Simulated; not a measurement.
# Collinear magnetic orders of hypothetical CoAg4, part 2 of 2

Wanted: the moments of hypothetical CoAg4 and the energy of each order that was tried.

Plane-wave spin-polarised DFT; first run at LDA; each input names its own settings.

So far, largest site moment (μB): step 4 (start 1: ferro +) 1.56.

In doubt: couplings from runs with rigid moments are approximate, which bears on exchange couplings and what follows from them.

## (5) Start 2: antiferro q=(0,1/2,0) +−

Level of this step: LDA; plane-wave spin-polarised DFT, collinear, default PAW files, self-consistent single point.

Wavevectors q are in fractions of the reciprocal vectors of the first cell as typed.

Now an order with opposed moments, at the same cutoff and smearing.

This order needs a doubled cell of 10 atoms.

File input.yaml:

```yaml
crystal:
  lattice:
    - [-3.09683984, 3.09683984, 1.94638813]
    - [6.19367968, -6.19367968, 3.89277626]
    - [3.09683984, 3.09683984, -1.94638813]
  atoms:
    - { symbol: Co, position: [0.0, 0.0, 0.0], spin: 2.0 }
    - { symbol: Co, position: [0.0, 0.5, 0.0], spin: -2.0 }
    - { symbol: Ag, position: [0.60276499, 0.10217675, 0.80711849] }
    - { symbol: Ag, position: [0.60276499, 0.60217675, 0.80711849] }
    - { symbol: Ag, position: [0.39723501, 0.39782325, 0.19288151] }
    - { symbol: Ag, position: [0.39723501, 0.89782325, 0.19288151] }
    - { symbol: Ag, position: [0.2043535, 0.198617505, 0.60158851] }
    - { symbol: Ag, position: [0.2043535, 0.698617505, 0.60158851] }
    - { symbol: Ag, position: [0.7956465, 0.301382495, 0.39841149] }
    - { symbol: Ag, position: [0.7956465, 0.801382495, 0.39841149] }
magnetization:
  spin_polarized: true
kpoints:
  mp_grid: { grid: [12, 6, 12] }
hamiltonian:
  xc: lda
scf:
  occupations: { method: fermi_dirac, width: 0.15 }
  lower_state_search: "off"
checkpoint:
  write: ground.run
  compress: false
  write_wavefunctions: false
  write_every: 100000
```

Run with:

```sh
$ dft run input.yaml --threads 2 --pin off --max-ram 5120MiB --backend cpu --events-out ev --progress --plain --runs-dir out
```

Numbers of over 12 decimals in the logs are rounded to 6 here.

Log:

```text
band count auto-derived: 115 (N_el = 186.0; filled up to band 93; 114 by the electrons, moments and atoms)
Engine: dft, aarch64-unknown-linux-gnu
Pseudopotentials: kind: paw
Pseudopotential: Co, paw, valence charge 17, recommended cutoff 420 eV (normal), Co.paw
Pseudopotential: Ag, paw, valence charge 19, recommended cutoff 420 eV (normal), Ag.paw
Functional definition: SPW92
  exchange = slater_x
  correlation = pw_c
name one with --spill-dir DIR, on a local disk that has 816.5 MiB free on top of a fifth of its size, which is kept free (a 1 TiB disk: 205.60 GiB free)
with nothing else changed it takes a maximum of at least 5.33 GiB, with nothing to spare, and 5.86 GiB leaves up to a tenth: --max-ram 5.86GiB where that set the maximum, else more of the term that did, and with no share typed, where 5.86 GiB is over 0.88 of the host's memory or its container's limit, a share of 0.88 or more that holds the maximum too (--max-ram-frac F), where one does; The budget is ten elevenths of [...]
```

Wall time 1.9 s (2 threads of Arm Neoverse V1, shared host); peak memory 0.25 GiB.

The run ended with an error.

## (6) Start 3: antiferro q=(0,0,1/2) +−

The density is converged from the given moments; the state reached depends on that start.

The cell is doubled to 10 atoms to hold this order.

input.yaml, the sections that differ from step 5:

```yaml
crystal:
  lattice:
    - [-3.09683984, 3.09683984, 1.94638813]
    - [3.09683984, -3.09683984, 1.94638813]
    - [6.19367968, 6.19367968, -3.89277626]
  atoms:
    - { symbol: Co, position: [0.0, 0.0, 0.0], spin: 2.0 }
    - { symbol: Co, position: [0.0, 0.0, 0.5], spin: -2.0 }
    - { symbol: Ag, position: [0.60276499, 0.2043535, 0.403559245] }
    - { symbol: Ag, position: [0.60276499, 0.2043535, 0.903559245] }
    - { symbol: Ag, position: [0.39723501, 0.7956465, 0.096440755] }
    - { symbol: Ag, position: [0.39723501, 0.7956465, 0.596440755] }
    - { symbol: Ag, position: [0.2043535, 0.39723501, 0.300794255] }
    - { symbol: Ag, position: [0.2043535, 0.39723501, 0.800794255] }
    - { symbol: Ag, position: [0.7956465, 0.60276499, 0.199205745] }
    - { symbol: Ag, position: [0.7956465, 0.60276499, 0.699205745] }
kpoints:
  mp_grid: { grid: [12, 12, 6] }
# magnetization, hamiltonian, scf, checkpoint: as in step 5
```

Log:

```text
[...]
Crystal: 10 atoms, lattice volume = 149.333 Å³
Basis set: ecut = 420 eV, 2885 PW (Γ)
Bands: 115, of which v1, the nominal top of the filled ones, is band 93 counted from 1 (92 counted from 0)
Symmetry: 4 space group operations
[...]
k-points: 242 of 864
[...]
Starting moments: Σ|m| = 4 μB on 2 of 10 sites
[...]
Per-site moments (μB) at R_I (Å): [(1.549573, 1.133184), (-1.549573, 1.133184), (-0.013202, 1.124741), (0.013202, 1.124741), (0.013202, 1.124741), (-0.013202, 1.124741), (-0.00179426, 1.124741), (0.00179426, 1.124741), (0.00179426, 1.124741), (-0.00179426, 1.124741)]
Free energy (F): -69788.173845 eV
[...]
Internal energy: -69787.473929 eV  (E = F + TS)
E sigma→0 (E₀):  -69787.823887 eV
Entropy (-TS):   -0.699915 eV (-69.992 meV/atom)
Fermi energy:    18.511146 eV
[...]
[key lines of the parts left out:]
SCF converged after 18 iterations
Magnetization: 0.0000 μB (93.0000 up, 93.0000 down)
```

The job ended after 3.1 min (2 threads; peak memory 3.8 GiB; 6.1 min of CPU time).

Site moment by atom:

```csv
atom,site moment (μB)
Co1,1.55
Co2,-1.55
Ag3,-0.01
Ag4,0.01
Ag5,0.01
Ag6,-0.01
Ag7,0.00
Ag8,0.00
Ag9,0.00
Ag10,0.00
```

The run ends antiferromagnetic, with moments up to 1.55 μB, 3.28 meV an atom above the first run in free energy.

## (7) Order 4, typed as antiferro q=(1/2,1/2,1/2) +−

A self-consistent run from these starting moments shows which magnetic state they lead to.

This order needs a doubled cell of 10 atoms.

This run holds the same structure in another cell (a 4.793 → 9.585 Å, b 4.793 → 3.893 Å, c 9.585 → 6.194 Å, α 99.5 → 90.0°, β 99.5 → 49.7°, γ 132.1 → 66.0°).

input.yaml, the sections that differ from step 6:

```yaml
crystal:
  lattice:
    - [-6.19367968, 6.19367968, 3.89277626]
    - [0.0, 0.0, 3.89277626]
    - [0.0, 6.19367968, 0.0]
  atoms:
    - { symbol: Co, position: [0.0, 0.0, 0.0], spin: 2.0 }
    - { symbol: Co, position: [0.5, 0.0, 0.0], spin: -2.0 }
    - { symbol: Ag, position: [0.7956465, 0.2043535, 0.80711849] }
    - { symbol: Ag, position: [0.2956465, 0.2043535, 0.80711849] }
    - { symbol: Ag, position: [0.7043535, 0.7956465, 0.19288151] }
    - { symbol: Ag, position: [0.2043535, 0.7956465, 0.19288151] }
    - { symbol: Ag, position: [0.60276499, 0.39723501, 0.60158851] }
    - { symbol: Ag, position: [0.10276499, 0.39723501, 0.60158851] }
    - { symbol: Ag, position: [0.89723501, 0.60276499, 0.39841149] }
    - { symbol: Ag, position: [0.39723501, 0.60276499, 0.39841149] }
kpoints:
  mp_grid: { grid: [6, 12, 12] }
# magnetization, hamiltonian, scf, checkpoint: as in step 6
```

Log:

```text
[...]
Crystal: 10 atoms, lattice volume = 149.333 Å³
Basis set: ecut = 420 eV, 2905 PW (Γ)
Bands: 115, of which v1, the nominal top of the filled ones, is band 93 counted from 1 (92 counted from 0)
Symmetry: 8 space group operations
[...]
k-points: 134 of 864
[...]
Starting moments: Σ|m| = 4 μB on 2 of 10 sites
[...]
Free energy (F): -69788.161495 eV
[...]
Internal energy: -69787.466917 eV  (E = F + TS)
E sigma→0 (E₀):  -69787.814206 eV
Entropy (-TS):   -0.694577 eV (-69.458 meV/atom)
Fermi energy:    18.503250 eV
[...]
[key lines of the parts left out:]
SCF converged after 18 iterations
Magnetization: 0.0000 μB (93.0000 up, 93.0000 down)
```

Wall time 2.1 min (2 threads); peak memory 2.3 GiB; 4.2 min of CPU time.

The run ends antiferromagnetic, with moments up to 1.55 μB, 4.52 meV an atom above the first run in free energy.

## (8) Energies of the orders

Lowest of the starts tried; no proof of the ground state. Ranking, by row:

```
                 typed order        final state  order kept  energy over the lowest (meV an atom)  energy (meV a magnetic atom)  largest moment (μB)  net moment (μB a cell)  atoms
                     ferro +      ferromagnetic         yes                                     0                             0                 1.56                   1.556      5
    antiferro q=(0,0,1/2) +-  antiferromagnetic         yes                                 3.282                         16.41                 1.55                       0     10
antiferro q=(1/2,1/2,1/2) +-  antiferromagnetic         yes                                 4.517                         22.58                1.549                       0     10
```

## (9) Do the couplings give these energies?

Couplings from a run on the lowest state (rigid moments), for some of the shells:

| pair | distance (Å) | mean J (meV) | range within the shell (meV) |
| --- | --- | --- | --- |
| Co–Co | 3.89 | -3.78 | 0 |
| Co–Co | 4.79 | 0.952 | 0 |
| Co–Co | 6.19 | -0.461 | 0 |
| Co–Co | 7.30 | 0.345 | 0 |
| Co–Co | 7.32 | 0.401 | 0 |
| Co–Co | 7.79 | 0.542 | 0 |
| Co–Co | 8.76 | -0.169 | 0 |
| Co–Co | 9.59 | -0.0889 | 0 |

With E = −Σ J e·e over ordered pairs, summed pair by pair out to 11.68 Å, the orders cost (meV a magnetic atom):

| typed order | self-consistent | from the couplings |
| --- | --- | --- |
| ferro + | 0.0 | 0.0 |
| antiferro q=(0,0,1/2) +- | 16.4 | 18.8 |
| antiferro q=(1/2,1/2,1/2) +- | 22.6 | 23.8 |

## (10) Summary of results

```json
{"lowest state found": "ferromagnetic (typed ferro +)", "largest site moment in that state": "1.56 μB", "net moment a cell in that state": "1.56 μB", "next state": "antiferromagnetic, 16.4 meV a magnetic atom higher"}
```

What this shows: Of the runs that finished, the ferromagnetic state from the start «ferro +» lies lowest, with moments up to 1.56 μB, 16 meV a magnetic atom below the next, an antiferromagnetic state. The moments on Co change by no more than 1 % between the orders, so they keep their size. A coupling run on the lowest state with moments reads a negative rotation (-8.0 meV a cell at q = (0.25, 0.25, 0.25) of its cell, a point of a coarse mesh), so another order, collinear or not, may lie lower; for orders in the ranking the self-consistent energies outweigh this reading. The couplings rank the orders as the self-consistent runs do; the largest miss is 2.37 meV, on an order at 16.4 meV. Not in the ranking, since the run did not finish: «antiferro q=(0,1/2,0) +−». Over both relaxations the volume changed by -14.5 %. The shortest Co–Co distance went from 4.07 to 3.89 Å.

What this leaves open: Only free energies at a smearing of 0.15 eV are compared; with states at the Fermi level the differences shift at zero width. Only the starts of this study were tried; further patterns, canted and longer-period orders are not in the ranking. The program's own search for lower states was off in the run that this rests on. The compound is invented; its stability against other structures was not tested.

[Logs and program files are shortened in this print: banners, set-up blocks, solver, clock and traceback lines can be left out without a mark of their own.]

[Logs are printed without paths, hosts, clocks, repeated set-up lines and the standing remarks that a program may print on its own settings, such as how far it seeks lower states.]

[Hosts, paths, dates, database ids (printed as entryN), source tags and the programs' standing remarks are cut or masked in the printed files.]

[Where a cell is said to come from a database of computed structures, the database is the Materials Project.]
